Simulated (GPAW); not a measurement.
```
CaS (Oldhamite): optical spectrum from first principles
1.0
     0.00000    2.84300    2.84300
     2.84300    0.00000    2.84300
     2.84300    2.84300    0.00000
Ca S
1 1
Direct
  0.00000 0.00000 0.00000
  0.50000 0.50000 0.50000
# method: DFT, RPBE, plane-wave PAW (GPAW data sets), scalar-relativistic, RPA, optical limit (and 2 further levels or steps)
# program: GPAW 26.7.0
# settings of one run: response mesh 16×16×16, line width 0.15 eV, local field cutoff 30 eV, cutoff 400 eV, RPA kernel
# cost: 3 runs, 97 s in all on 1 thread of Arm Neoverse V1, shared host (the runs of this entry)
# notes: The database entry behind the starting cell differs from later determinations by our own check (0.1 to 0.3 % short, probably kX units). Excitons and phonon-assisted transitions are missing; RPBE gaps are as a rule too small, which pulls the onset down and ε∞ up. Distinct maxima of Im ε, read by a parabola through the highest points, lie at 5.65 eV (5.5), 6.26 eV (6.2), 7.53 eV (5.9) and 12.26 eV (2.0).
# electronic dielectric constant ε∞, mean over x, y and z (by symmetry where fewer were run) (RPA): 4.54
# main peak of Im epsilon, first axis: 6.26 eV
```

[Machine, clock and banner lines and Python warnings are left out of the logs.]

[Logs are printed without paths, hosts, clocks, repeated set-up lines and the standing remarks that a program may print on its own settings, such as how far it seeks lower states.]

[Hosts, paths, dates, database ids (printed as entryN), source tags and the programs' standing remarks are cut or masked in the printed files.]
